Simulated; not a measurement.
# Polarisability and absorbance of two-dimensional MoSe2 (model structure)

Wanted: the polarisability per area and the absorbance of a MoSe2 (model structure) sheet. The cell was made here by substitution or stacking, whether or not such a phase is known.

Program: an electronic-structure code. Level of theory: DFT, PBE, plane-wave PAW, default files, scalar-relativistic, independent-particle optical response without local fields. Results are calculated unless marked as measured.

### 1. The starting structure

The cell holds 3 atoms: 1 Mo and 2 Se. Cell: a = 3.253 Å, b = 5.635 Å, c = 30.467 Å, α = 90.0°, β = 90.0°, γ = 30.0°. All Te replaced by Se in a single layer of Te2Mo. Vacuum lies along c. The height across the vacuum is the one that the program set for its solve, not the one typed.

### 2. Relaxation

Spectra hang on bond lengths, so the cell is first brought to its minimum.

This step: DFT, PBE, plane-wave PAW, default files, scalar-relativistic, relaxation.

File input.yaml:

```yaml
crystal:
  lattice:
    - [3.25310772, 0.0, 0.0]
    - [4.87966158, 2.81727393, 0.0]
    - [0.0, 0.0, 19.6051888]
  atoms:
    - { symbol: Mo, position: [0.0, 0.66666667, 0.5] }
    - { symbol: Se, position: [0.0, 0.0, 0.58501683] }
    - { symbol: Se, position: [0.0, 0.0, 0.41498317] }
  periodic: [true, true, false]
kpoints:
  mp_grid: { grid: [16, 16, 1] }
scf:
  occupations: { method: fermi_dirac, width: 0.05 }
hamiltonian:
  xc: pbe
  pseudopotentials: { kind: paw }
output:
  forces: true
  stress: true
relax:
  f_tol: 0.02
  max_steps: 50
  cell: {}
```

Started as:

```console
$ dft run input.yaml --threads 4 --pin off --max-ram 8192MiB --backend cpu --events-out ev --progress --plain --runs-dir out
```

Numbers of over 12 decimals in the logs are rounded to 6 here.

Output:

```text
Warning: crystal.periodic: the lattice vector that does not repeat stood 0.000° off the slab's normal, 19.605 Å along it as the deck builds it. The run solves the slab on a vector along the normal, 30.467 Å long, with every atom where it was (on the deck's vector they left 16.27 Å outside them, and the widest stretch free of ions among them is 1.67 Å). A fractional position that the run reports is one of the run's ce [...]
crystal.periodic: the lattice vector that does not repeat stood 0.000° off the slab's normal, 19.605 Å along it as the deck builds it. The run solves the slab on a vector along the normal, 30.467 Å long, with every atom where it was (on the deck's vector they left 16.27 Å outside them, and the widest stretch free of ions among them is 1.67 Å). A fractional position that the run reports is one of the run's cell, which [...]
Engine: dft, x86_64-unknown-linux-gnu
Pseudopotentials: kind: paw
Pseudopotential: Mo, paw, valence charge 14, recommended cutoff 420 eV (normal), Mo.paw
Pseudopotential: Se, paw, valence charge 16, recommended cutoff 420 eV (normal), Se.paw
Functional definition: PBE
  parameter kappa = 0.804
  parameter beta = 0.066725
  exchange = pbe_x(kappa = kappa, mu = beta*pi^2/3)
  correlation = pbe_c(beta = beta)
Crystal: 3 atoms, lattice volume = 279.228 Å³
Basis set: ecut = 420 eV, 5573 PW (Γ), exchange–correlation on 48×80×432 points (8 copies of the dense FFT grid, shifted against one another)
Bands: 28, of which v1, the nominal top of the filled ones, is band 23 counted from 1 (22 counted from 0)
Symmetry: 12 space group operations
Space group: P-6m2 (ITA 187), of the structure as read, at distance tolerance 6.5e-5 Å
k-points: 30 of 256 (time reversal used)
Non-local potential: Mo, projectors of the file, l = 0: 3, l = 1: 2, l = 2: 2, l = 3: 1
Non-local potential: Se, projectors of the file, l = 0: 2, l = 1: 2, l = 2: 3, l = 3: 1
PAW form: soft (Blöchl's): semilocal exchange-correlation on the pseudo side does not see the compensation charge
PAW one-centre angular grid: Mo, 590 points (default); XC on 64 Gauss nodes
PAW one-centre angular grid: Se, 590 points (default); XC on 64 Gauss nodes
Initial density: superposition of atomic densities (neutral atoms: chi_scale 0, normalization atom), corrected by the library's trained network
Initial wavefunctions: pseudopotential atomic-orbital guess
Functional: x = pbe(κ = 0.804, μ = 0.219515), c = pbe(β = 0.066725)
SCF iter   1: F=—  HF=-15896.172954 eV  |F-HF|=—  |Δ(HF+E_count)|=         —  Δρ=2.35e-3  dr2=4.15e-3  ethr=1.77e-3  ⟨swp⟩=14.0  Hψ=5685  notcnv=0
preconditioner: auto → Resta (q_TF=auto, 2.020 Å⁻¹)  ε∞=2.2  [insulator: Δε(μ)=1.651 eV  Ē_g=8.520 eV  σ=0.050 eV  W_gap=1.00  n_scr=18 (ndim 8)  ℏωp=9.4 eV  f_vac=0.767  D(μ)=0.00/eV (n_scr^D=0)  ε∞_Penn≈2.2  vacuum switching on, ρ_ref=5.3e-3 e/Å³]
SCF iter   2: F=—  HF=-15896.179291 eV  |F-HF|=—  |Δ(HF+E_count)|=   6.34e-3  Δρ=1.30e-3  dr2=1.65e-3  ethr=9.02e-6  ⟨swp⟩=4.1  Hψ=2525  notcnv=0  defer=4
SCF iter   3: F=—  HF=-15896.181690 eV  |F-HF|=—  |Δ(HF+E_count)|=   2.40e-3  Δρ=7.05e-4  dr2=2.80e-3  ethr=3.59e-6  ⟨swp⟩=3.0  Hψ=1404  notcnv=0  defer=4
SCF iter   4: F=—  HF=-15896.181724 eV  |F-HF|=—  |Δ(HF+E_count)|=   3.40e-5  Δρ=1.19e-4  dr2=6.58e-5  ethr=3.59e-6  ⟨swp⟩=3.2  Hψ=1295  notcnv=0  defer=4
SCF iter   5: F=—  HF=-15896.181714 eV  |F-HF|=—  |Δ(HF+E_count)|=   9.94e-6  Δρ=2.92e-5  dr2=1.47e-6  ethr=1.43e-7  ⟨swp⟩=3.6  Hψ=1499  notcnv=0  defer=4
SCF iter   6: F=—  HF=-15896.181715 eV  |F-HF|=—  |Δ(HF+E_count)|=   1.32e-6  Δρ=6.97e-6  dr2=2.23e-7  ethr=3.20e-9  ⟨swp⟩=3.9  Hψ=1844  notcnv=0  defer=4
SCF iter   7: F=-15896.181715 eV  HF=-15896.181715 eV  |F-HF|=2.04e-8  |Δ(HF+E_count)|=   1.63e-7  Δρ=1.04e-6  dr2=3.56e-9  ethr=2.17e-10  ⟨swp⟩=7.1  Hψ=3772  notcnv=0
SCF 1 converged in 7 iterations: F = -15896.181715 eV  dr2 = 3.56e-9
  greatest PAW one-centre occupation: 1.000 electrons in one spin orbital (limit 2), on the Se atom at site 1 (counted from 0), in its partial waves of l = 2
relax step   1: F+E_penalty+E_count = -15896.18171542 eV  Δ(F+E_penalty+E_count) = +0.000e0 eV  max|allowed force component| = 4.371e-1 eV/Å  Δτ_max = 0.0000 Å  P = +3.857 N/m  Ω = 279.228 Å³  fix = [c, alpha, beta]  reactions: c +0.000 N/m  (7 SCF iters, dr2 threshold 1.00e-7 eV, accepted)
Crystal: 3 atoms, lattice volume = 293.732 Å³
Basis set: ecut = 420 eV, 5801 PW (Γ), exchange–correlation on 48×80×432 points (8 copies of the dense FFT grid, shifted against one another)
Initial density: handed on by an earlier stage of this run
Initial wavefunctions: those handed on with the density
iter 1 solved again at ethr=7.45e-5 eV; its pass at ethr=3.10e-3 eV (dr2=3.43e-2 eV) is discarded
SCF iter   1: F=—  HF=-15896.226509 eV  |F-HF|=—  |Δ(HF+E_count)|=         —  Δρ=1.63e-3  dr2=3.48e-2  ethr=7.45e-5  ⟨swp⟩=3.2  Hψ=5983  notcnv=0
preconditioner: auto → Resta (q_TF=auto, 2.003 Å⁻¹)  ε∞=2.3  [insulator: Δε(μ)=1.499 eV  Ē_g=8.201 eV  σ=0.050 eV  W_gap=1.00  n_scr=18 (ndim 8)  ℏωp=9.2 eV  f_vac=0.768  D(μ)=0.00/eV (n_scr^D=0)  ε∞_Penn≈2.3  vacuum switching on, ρ_ref=4.9e-3 e/Å³]
SCF iter   2: F=—  HF=-15896.227425 eV  |F-HF|=—  |Δ(HF+E_count)|=   9.17e-4  Δρ=2.41e-3  dr2=4.58e-2  ethr=7.45e-5  ⟨swp⟩=2.9  Hψ=1301  notcnv=0
SCF iter   3: F=—  HF=-15896.221917 eV  |F-HF|=—  |Δ(HF+E_count)|=   5.51e-3  Δρ=5.49e-4  dr2=9.03e-4  ethr=7.45e-5  ⟨swp⟩=2.7  Hψ=1237  notcnv=0
SCF iter   4: F=—  HF=-15896.221923 eV  |F-HF|=—  |Δ(HF+E_count)|=   6.04e-6  Δρ=1.70e-4  dr2=5.66e-5  ethr=1.96e-6  ⟨swp⟩=3.0  Hψ=1530  notcnv=0
SCF iter   5: F=—  HF=-15896.221947 eV  |F-HF|=—  |Δ(HF+E_count)|=   2.43e-5  Δρ=4.22e-5  dr2=7.47e-6  ethr=1.23e-7  ⟨swp⟩=3.5  Hψ=1887  notcnv=0
SCF iter   6: F=-15896.221947 eV  HF=-15896.221947 eV  |F-HF|=1.65e-7  |Δ(HF+E_count)|=   4.34e-7  Δρ=9.75e-6  dr2=2.00e-7  ethr=6.52e-10  ⟨swp⟩=5.5  Hψ=4774  notcnv=0
SCF 2 converged in 6 iterations: F = -15896.221947 eV  dr2 = 2.00e-7
relax step   2: F+E_penalty+E_count = -15896.22194673 eV  Δ(F+E_penalty+E_count) = -4.023e-2 eV  max|allowed force component| = 1.937e-1 eV/Å  Δτ_max = 0.0087 Å  P = -1.024 N/m  Ω = 293.732 Å³  energy of the carried Pulay correction = -4.172e-4 eV  fix = [c, alpha, beta]  reactions: c -0.000 N/m  (6 SCF iters, dr2 threshold 3.00e-7 eV, accepted)
Crystal: 3 atoms, lattice volume = 291.546 Å³
Basis set: ecut = 420 eV, 5777 PW (Γ), exchange–correlation on 48×80×432 points (8 copies of the dense FFT grid, shifted against one another)
iter 1 solved again at ethr=3.95e-6 eV; its pass at ethr=3.10e-3 eV (dr2=1.82e-3 eV) is discarded
SCF iter   1: F=—  HF=-15896.226430 eV  |F-HF|=—  |Δ(HF+E_count)|=         —  Δρ=4.80e-4  dr2=1.87e-3  ethr=3.95e-6  ⟨swp⟩=3.2  Hψ=5457  notcnv=0
preconditioner: auto → Resta (q_TF=auto, 2.006 Å⁻¹)  ε∞=2.2  [insulator: Δε(μ)=1.514 eV  Ē_g=8.278 eV  σ=0.050 eV  W_gap=1.00  n_scr=18 (ndim 8)  ℏωp=9.2 eV  f_vac=0.768  D(μ)=0.00/eV (n_scr^D=0)  ε∞_Penn≈2.2  vacuum switching on, ρ_ref=5.0e-3 e/Å³]
SCF iter   2: F=—  HF=-15896.226551 eV  |F-HF|=—  |Δ(HF+E_count)|=   1.21e-4  Δρ=5.93e-4  dr2=2.82e-3  ethr=3.95e-6  ⟨swp⟩=2.6  Hψ=1150  notcnv=0
SCF iter   3: F=—  HF=-15896.226206 eV  |F-HF|=—  |Δ(HF+E_count)|=   3.45e-4  Δρ=1.57e-4  dr2=5.10e-5  ethr=3.95e-6  ⟨swp⟩=2.5  Hψ=1057  notcnv=0
SCF iter   4: F=—  HF=-15896.226197 eV  |F-HF|=—  |Δ(HF+E_count)|=   8.93e-6  Δρ=2.73e-5  dr2=2.39e-6  ethr=1.11e-7  ⟨swp⟩=3.8  Hψ=1828  notcnv=0
SCF iter   5: F=-15896.226197 eV  HF=-15896.226197 eV  |F-HF|=1.37e-7  |Δ(HF+E_count)|=   3.49e-7  Δρ=1.07e-5  dr2=2.07e-7  ethr=6.52e-10  ⟨swp⟩=8.1  Hψ=4081  notcnv=0
SCF 3 converged in 5 iterations: F = -15896.226197 eV  dr2 = 2.07e-7
  greatest PAW one-centre occupation: 1.000 electrons in one spin orbital (limit 2), on the Se atom at site 2 (counted from 0), in its partial waves of l = 2
relax step   3: F+E_penalty+E_count = -15896.22619718 eV  Δ(F+E_penalty+E_count) = -4.250e-3 eV  max|allowed force component| = 3.279e-2 eV/Å  Δτ_max = 0.0101 Å  P = -0.104 N/m  Ω = 291.546 Å³  energy of the carried Pulay correction = -3.557e-4 eV  fix = [c, alpha, beta]  reactions: c -0.000 N/m  (5 SCF iters, dr2 threshold 3.00e-7 eV, accepted)
[...]
relax step   4: F+E_penalty+E_count = -15896.22636239 eV  Δ(F+E_penalty+E_count) = -1.652e-4 eV  max|allowed force component| = 1.535e-2 eV/Å  Δτ_max = 0.0053 Å  P = +0.070 N/m  Ω = 290.385 Å³  energy of the carried Pulay correction = -3.228e-4 eV  fix = [c, alpha, beta]  reactions: c +0.000 N/m  (6 SCF iters, dr2 threshold 6.72e-8 eV, accepted)
[...]
relax step   5: F+E_penalty+E_count = -15896.22640984 eV  Δ(F+E_penalty+E_count) = -4.745e-5 eV  max|allowed force component| = 5.999e-5 eV/Å  Δτ_max = 0.0018 Å  P = +0.007 N/m  Ω = 290.787 Å³  energy of the carried Pulay correction = -3.342e-4 eV  fix = [c, alpha, beta]  reactions: c +0.000 N/m  (6 SCF iters, dr2 threshold 6.97e-9 eV, accepted)
Initial wavefunctions: pseudopotential atomic-orbital guess (no wavefunctions were taken with the density)
iter 1 solved again at ethr=4.75e-7 eV; its pass at ethr=3.10e-3 eV (dr2=2.18e-4 eV) is discarded
SCF iter   1: F=—  HF=-15896.217654 eV  |F-HF|=—  |Δ(HF+E_count)|=         —  Δρ=3.29e-4  dr2=7.88e-6  ethr=4.75e-7  ⟨swp⟩=5.8  Hψ=8899  notcnv=0
preconditioner: auto → Resta (q_TF=auto, 2.006 Å⁻¹)  ε∞=2.2  [insulator: Δε(μ)=1.532 eV  Ē_g=8.271 eV  σ=0.050 eV  W_gap=1.00  n_scr=18 (ndim 8)  ℏωp=9.2 eV  f_vac=0.768  D(μ)=0.00/eV (n_scr^D=0)  ε∞_Penn≈2.2  vacuum switching on, ρ_ref=5.0e-3 e/Å³]
SCF iter   2: F=—  HF=-15896.223555 eV  |F-HF|=—  |Δ(HF+E_count)|=   5.90e-3  Δρ=1.65e-4  dr2=1.78e-6  ethr=1.71e-8  ⟨swp⟩=4.2  Hψ=1798  notcnv=0
SCF iter   3: F=—  HF=-15896.226597 eV  |F-HF|=—  |Δ(HF+E_count)|=   3.04e-3  Δρ=2.29e-5  dr2=1.07e-6  ethr=3.86e-9  ⟨swp⟩=4.1  Hψ=1644  notcnv=0
SCF iter   4: F=—  HF=-15896.226675 eV  |F-HF|=—  |Δ(HF+E_count)|=   7.80e-5  Δρ=1.39e-5  dr2=8.97e-7  ethr=2.32e-9  ⟨swp⟩=2.9  Hψ=1150  notcnv=0
SCF iter   5: F=—  HF=-15896.226710 eV  |F-HF|=—  |Δ(HF+E_count)|=   3.41e-5  Δρ=4.82e-6  dr2=1.01e-7  ethr=1.95e-9  ⟨swp⟩=1.9  Hψ=992  notcnv=0
SCF iter   6: F=—  HF=-15896.226718 eV  |F-HF|=—  |Δ(HF+E_count)|=   8.15e-6  Δρ=8.50e-7  dr2=1.83e-9  ethr=2.19e-10  ⟨swp⟩=2.8  Hψ=1196  notcnv=0
SCF iter   7: F=—  HF=-15896.226719 eV  |F-HF|=—  |Δ(HF+E_count)|=   8.29e-7  Δρ=1.63e-7  dr2=8.89e-11  ethr=3.98e-12  ⟨swp⟩=3.5  Hψ=1871  notcnv=0
SCF iter   8: F=-15896.226719 eV  HF=-15896.226719 eV  |F-HF|=1.29e-9  |Δ(HF+E_count)|=   2.34e-8  Δρ=4.36e-8  dr2=7.48e-12  ethr=1.00e-12  ⟨swp⟩=11.1  Hψ=5279  notcnv=0
SCF 6 converged in 8 iterations: F = -15896.226719 eV  dr2 = 7.48e-12
relax step   6: F+E_penalty+E_count = -15896.22671860 eV  Δ(F+E_penalty+E_count) = -3.088e-4 eV  max|allowed force component| = 4.903e-5 eV/Å  Δτ_max = 0.0000 Å  P = +0.005 N/m  Ω = 290.787 Å³  fix = [c, alpha, beta]  reactions: c +0.000 N/m  stress off target by 5.14e-3 N/m on what of the cell is left free  SCF on the basis re-selected at this cell (its energy is not comparable with the rows above)  (8 SCF iters)
basis re-selected at this cell: Δ(F+E_penalty+E_count) = -3.088e-4 eV, ΔP = -0.002 N/m vs the last step (what re-selecting the basis moved, of the pressure what is left beyond the Pulay correction that the steps carried, after the strain that the cell walked since its last selection, with what the two solves' SCF thresholds leave and, on support functions, any second-order correction that the steps lacked; it is no m [...]
SCF converged after 8 iterations
Free energy (F): -15896.226719 eV
Harris-Foulkes:  -15896.226719 eV  (|F-HF|=1.29e-9)
Internal energy: -15896.226719 eV  (E = F + TS)
E sigma→0 (E₀):  -15896.226719 eV
Entropy (-TS):   -0.000000 eV (-0.000 meV/atom)
Fermi energy:    -4.592648 eV
--- Per-component energies (eV) ---
  E_band       = -1611.330337
  E_kinetic    = 678.050689
  E_local      = -124303.511644  (includes V_loc(G=0)·N_el)
  E_nonlocal   = -1047.948598
  E_hartree    = 61597.193508
  E_xc         = -392.173510
  E_vxc        = -425.731554  (∫ρ·V_xc dr)
  E_paw        = -7024.175789  (= ΣΔE_a)
  E_vpaw       = 293.425260  (= ΣTr[D̂ρ^β])
  E_aug_tail   = -0.001127  (compensation charges beyond the density's cutoff)
  E_ewald      = 54596.339753
  E_smearing   = -0.000000  (= −TS)
  E_closure    = 0.000000  (closes the sum)
  Σ components = -15896.226719   (vs F -15896.226719, Δ=0.00e0)
--- Forces (eV/Å), atoms counted from 1 ---
  atom   1  Mo     0.00000000    -0.00000000    -0.00000000
  atom   2  Se    -0.00000000     0.00000000    -0.00004903
  atom   3  Se    -0.00000000     0.00000000     0.00004903
  max |Σ_I F_I| component: 1.27e-17 eV/Å
--- 2D stress c σ (N/m, compression-positive) ---
        0.005141       0.000000      -0.000000
       -0.000000       0.005141       0.000000
       -0.000000       0.000000       0.000000
  P = ½ c Tr σ = 0.0051 N/m
--- Relaxed structure (5 steps of the walk, 5 accepted, 1 SCFs on fresh bases) ---
  F+E_penalty+E_count = -15896.22671860 eV   max|allowed force component| = 4.903e-5 eV/Å   (the final SCF, on the basis selected at the relaxed cell)
  cell:  # Å, volume = 290.7865 Å³
    - [3.319758, 4.3074404241333686e-16, 0]
    - [4.979637, 2.874995, 0]
    - [0, 0, 30.467084]
  atoms:
    - { symbol: Mo, position: [-1.1102230246251565e-16, 0.666667, 0.321744] }
    - { symbol: Se, position: [0, 0, 0.376522] }
    - { symbol: Se, position: [0, 0, 0.266965] }
```

Elapsed: 32 s, on 4 threads of Intel Xeon Platinum 8259CL at 2.50GHz (Skylake/Cascade Lake), shared host; peak memory 0.78 GiB; 1.9 min of CPU time.

With the open boundary the program solves in a cell lengthened to 30.5 Å along the normal; volumes below are of that cell.

Relaxation path:

| step | energy less that of the first step (eV) | largest force component (eV/Å) | volume (Å³) |
| --- | --- | --- | --- |
| 1 | 0.0000 | 0.4371 | 279.23 |
| 2 | -0.0402 | 0.1937 | 293.73 |
| 3 | -0.0445 | 0.0328 | 291.55 |
| 4 | -0.0446 | 0.0153 | 290.38 |
| 5 | -0.0447 | 0.0001 | 290.79 |
| 6* | -0.0450 | 0.0000 | 290.79 |

Relaxation steps marked * repeat the geometry before them on a plane-wave basis chosen anew for their cell, so energy and pressure can jump there.

Forces are held to the 12 operations that the run works with; a distortion that breaks them can't arise in this run.

| cell as run | before | after | change |
| --- | --- | --- | --- |
| a (Å) | 3.253 | 3.320 | +2.0 % |
| b (Å) | 5.635 | 5.750 | +2.0 % |

The relaxed structure:

```xyz
3
Lattice="3.3198 0.0000 0.0000 4.9796 2.8750 0.0000 0.0000 0.0000 30.4671" Properties=species:S:1:pos:R:3
Mo    3.3198    1.9167    9.8026
Se    0.0000    0.0000   11.4715
Se    0.0000    0.0000    8.1337
```

The relaxation ends with a largest force component of 4.9e-5 eV/Å.

### 3. Ground state and bands

First the ground state: is it a metal or has it a gap?

This step: DFT, PBE, plane-wave PAW, default files, scalar-relativistic, ground state.

The cell differs from the one that the last finished run ended in (c 30.467 → 18.340 Å).

File input.yaml:

```yaml
crystal:
  lattice:
    - [3.3197577464, 0.0, 0.0]
    - [4.9796366196, 2.8749945428, 0.0]
    - [0.0, 0.0, 18.34]
  atoms:
    - { symbol: Mo, position: [0.0, 0.6666666667, 0.5] }
    - { symbol: Se, position: [0.0, 0.0, 0.5910001356] }
    - { symbol: Se, position: [0.0, 0.0, 0.4089998644] }
kpoints:
  mp_grid: { grid: [16, 16, 1] }
  band_path:
    path:
      - [0.0, 0.0, 0.0]
      - [0.0, -0.5, 0.0]
      - [0.33333333, 0.0, 0.0]
      - [0.0, 0.0, 0.0]
    npoints: 20
scf:
  occupations: { method: fermi_dirac, width: 0.05 }
  n_extra_bands: 7
hamiltonian:
  xc: pbe
  pseudopotentials: { kind: paw }
output:
  forces: true
  stress: true
  populations: true
  write_bands: true
```

Output:

```text
[...]
Crystal: 3 atoms, lattice volume = 175.042 Å³
Basis set: ecut = 420 eV, 3457 PW (Γ), exchange–correlation on 48×80×250 points (8 copies of the dense FFT grid, shifted against one another)
Bands: 30, of which v1, the nominal top of the filled ones, is band 23 counted from 1 (22 counted from 0)
Symmetry: 12 space group operations
[...]
k-points: 30 of 256 (time reversal used)
[...]
SCF iter   1: F=—  HF=-15896.219855 eV  |F-HF|=—  |Δ(HF+E_count)|=         —  Δρ=2.88e-3  dr2=5.28e-3  ethr=1.77e-3  ⟨swp⟩=8.9  Hψ=4417  notcnv=0
[...]
SCF iter   7: F=-15896.226719 eV  HF=-15896.226719 eV  |F-HF|=2.31e-8  |Δ(HF+E_count)|=   2.16e-7  Δρ=4.39e-6  dr2=1.17e-8  ethr=2.17e-10  ⟨swp⟩=11.7  Hψ=4921  notcnv=0
SCF 1 converged in 7 iterations: F = -15896.226719 eV  dr2 = 1.17e-8
[...]
NSCF: frozen V_eff on 61 k-points
SCF converged after 7 iterations
Free energy (F): -15896.226719 eV
[...]
Internal energy: -15896.226719 eV  (E = F + TS)
E sigma→0 (E₀):  -15896.226719 eV
Entropy (-TS):   -0.000000 eV (-0.000 meV/atom)
Fermi energy:    1.416411 eV
[...]
--- Forces (eV/Å), atoms counted from 1 ---
  atom   1  Mo     0.00000000     0.00000000     0.00000000
  atom   2  Se    -0.00000000     0.00000000    -0.00003467
  atom   3  Se    -0.00000000     0.00000000     0.00003467
  max |Σ_I F_I| component: 3.18e-17 eV/Å
--- Stress (GPa, compression-positive) ---
        0.002787       0.000000       0.000000
        0.000000       0.002787       0.000000
        0.000000       0.000000      -0.000253
  P = ⅓ Tr σ = 0.0018 GPa (0.018 kbar)
--- Band table (eV; the first three rows and the last of 30) ---
  k-point 0: bands = [... 19 lower, -1.1295, -0.4636, -0.4636, 0.4372, 3.5161, 3.5161, 3.7502, 3.7502, ... 3 higher]
  k-point 1: bands = [... 19 lower, -1.3158, -0.5522, -0.3563, 0.4214, 3.3490, 3.4951, 3.5990, 3.6685, ... 3 higher]
  k-point 2: bands = [... 19 lower, -1.2326, -0.7833, -0.2708, 0.3494, 3.0172, 3.0685, 3.4551, 3.8086, ... 3 higher]
  k-point 29: bands = [... 19 lower, -2.6762, -2.2419, -1.3792, 0.6511, 2.1830, 3.2906, 3.6764, 4.9905, ... 3 higher]
--- Löwdin populations: 3 sites ---
  site symbol       q [e]
     0     Mo     13.7427
     1     Se     16.0433
     2     Se     16.0433
  spilling = 0.003710 (of n_electrons = 46.000000)
```

It took 11 s on 4 threads; peak memory 0.66 GiB.

The column dr2 measures how far the density is from self-consistency, as an energy; F and HF (Harris–Foulkes) agree once it is small.

Numbers from this step:

| Property | Result |
| --- | --- |
| free energy | -15896.2267 eV |
| Fermi energy | 1.416 eV |
| gap by band count | 1.532 eV |
| electrons | 46 |
| symmetry operations | 12 |
| gap on the path | 1.449 eV |
| least direct gap on the path | 1.449 eV |

There is a gap, 1.45 eV on the path, so no carriers' term is needed.

Electronic bands along the path, in eV, zero at the Fermi level; v1 is the highest filled band, c1 the lowest empty one:

| point | v4 | v3 | v2 | v1 | c1 | c2 | c3 | c4 |
| --- | --- | --- | --- | --- | --- | --- | --- | --- |
| Γ | -2.55 | -1.88 | -1.88 | -0.98 | 2.10 | 2.10 | 2.33 | 2.33 |
| halfway | -2.81 | -2.13 | -2.06 | -1.50 | 1.10 | 1.50 | 1.78 | 2.88 |
| M | -3.47 | -2.60 | -1.42 | -1.40 | 1.14 | 1.56 | 2.79 | 3.27 |
| halfway | -3.67 | -3.00 | -2.61 | -0.98 | 1.08 | 1.83 | 2.33 | 3.22 |
| K | -4.11 | -3.64 | -2.83 | -0.73 | 0.72 | 1.86 | 2.31 | 3.60 |
| halfway | -3.61 | -2.44 | -1.74 | -1.45 | 0.90 | 1.45 | 1.56 | 3.10 |
| Γ | -2.55 | -1.88 | -1.88 | -0.98 | 2.10 | 2.10 | 2.33 | 2.33 |

(Part 1 of 2 ends here.)

[Logs are printed without paths, hosts, clocks, repeated set-up lines and the standing remarks that a program may print on its own settings, such as how far it seeks lower states.]

[Hosts, paths, dates, database ids (printed as entryN), source tags and the programs' standing remarks are cut or masked in the printed files.]
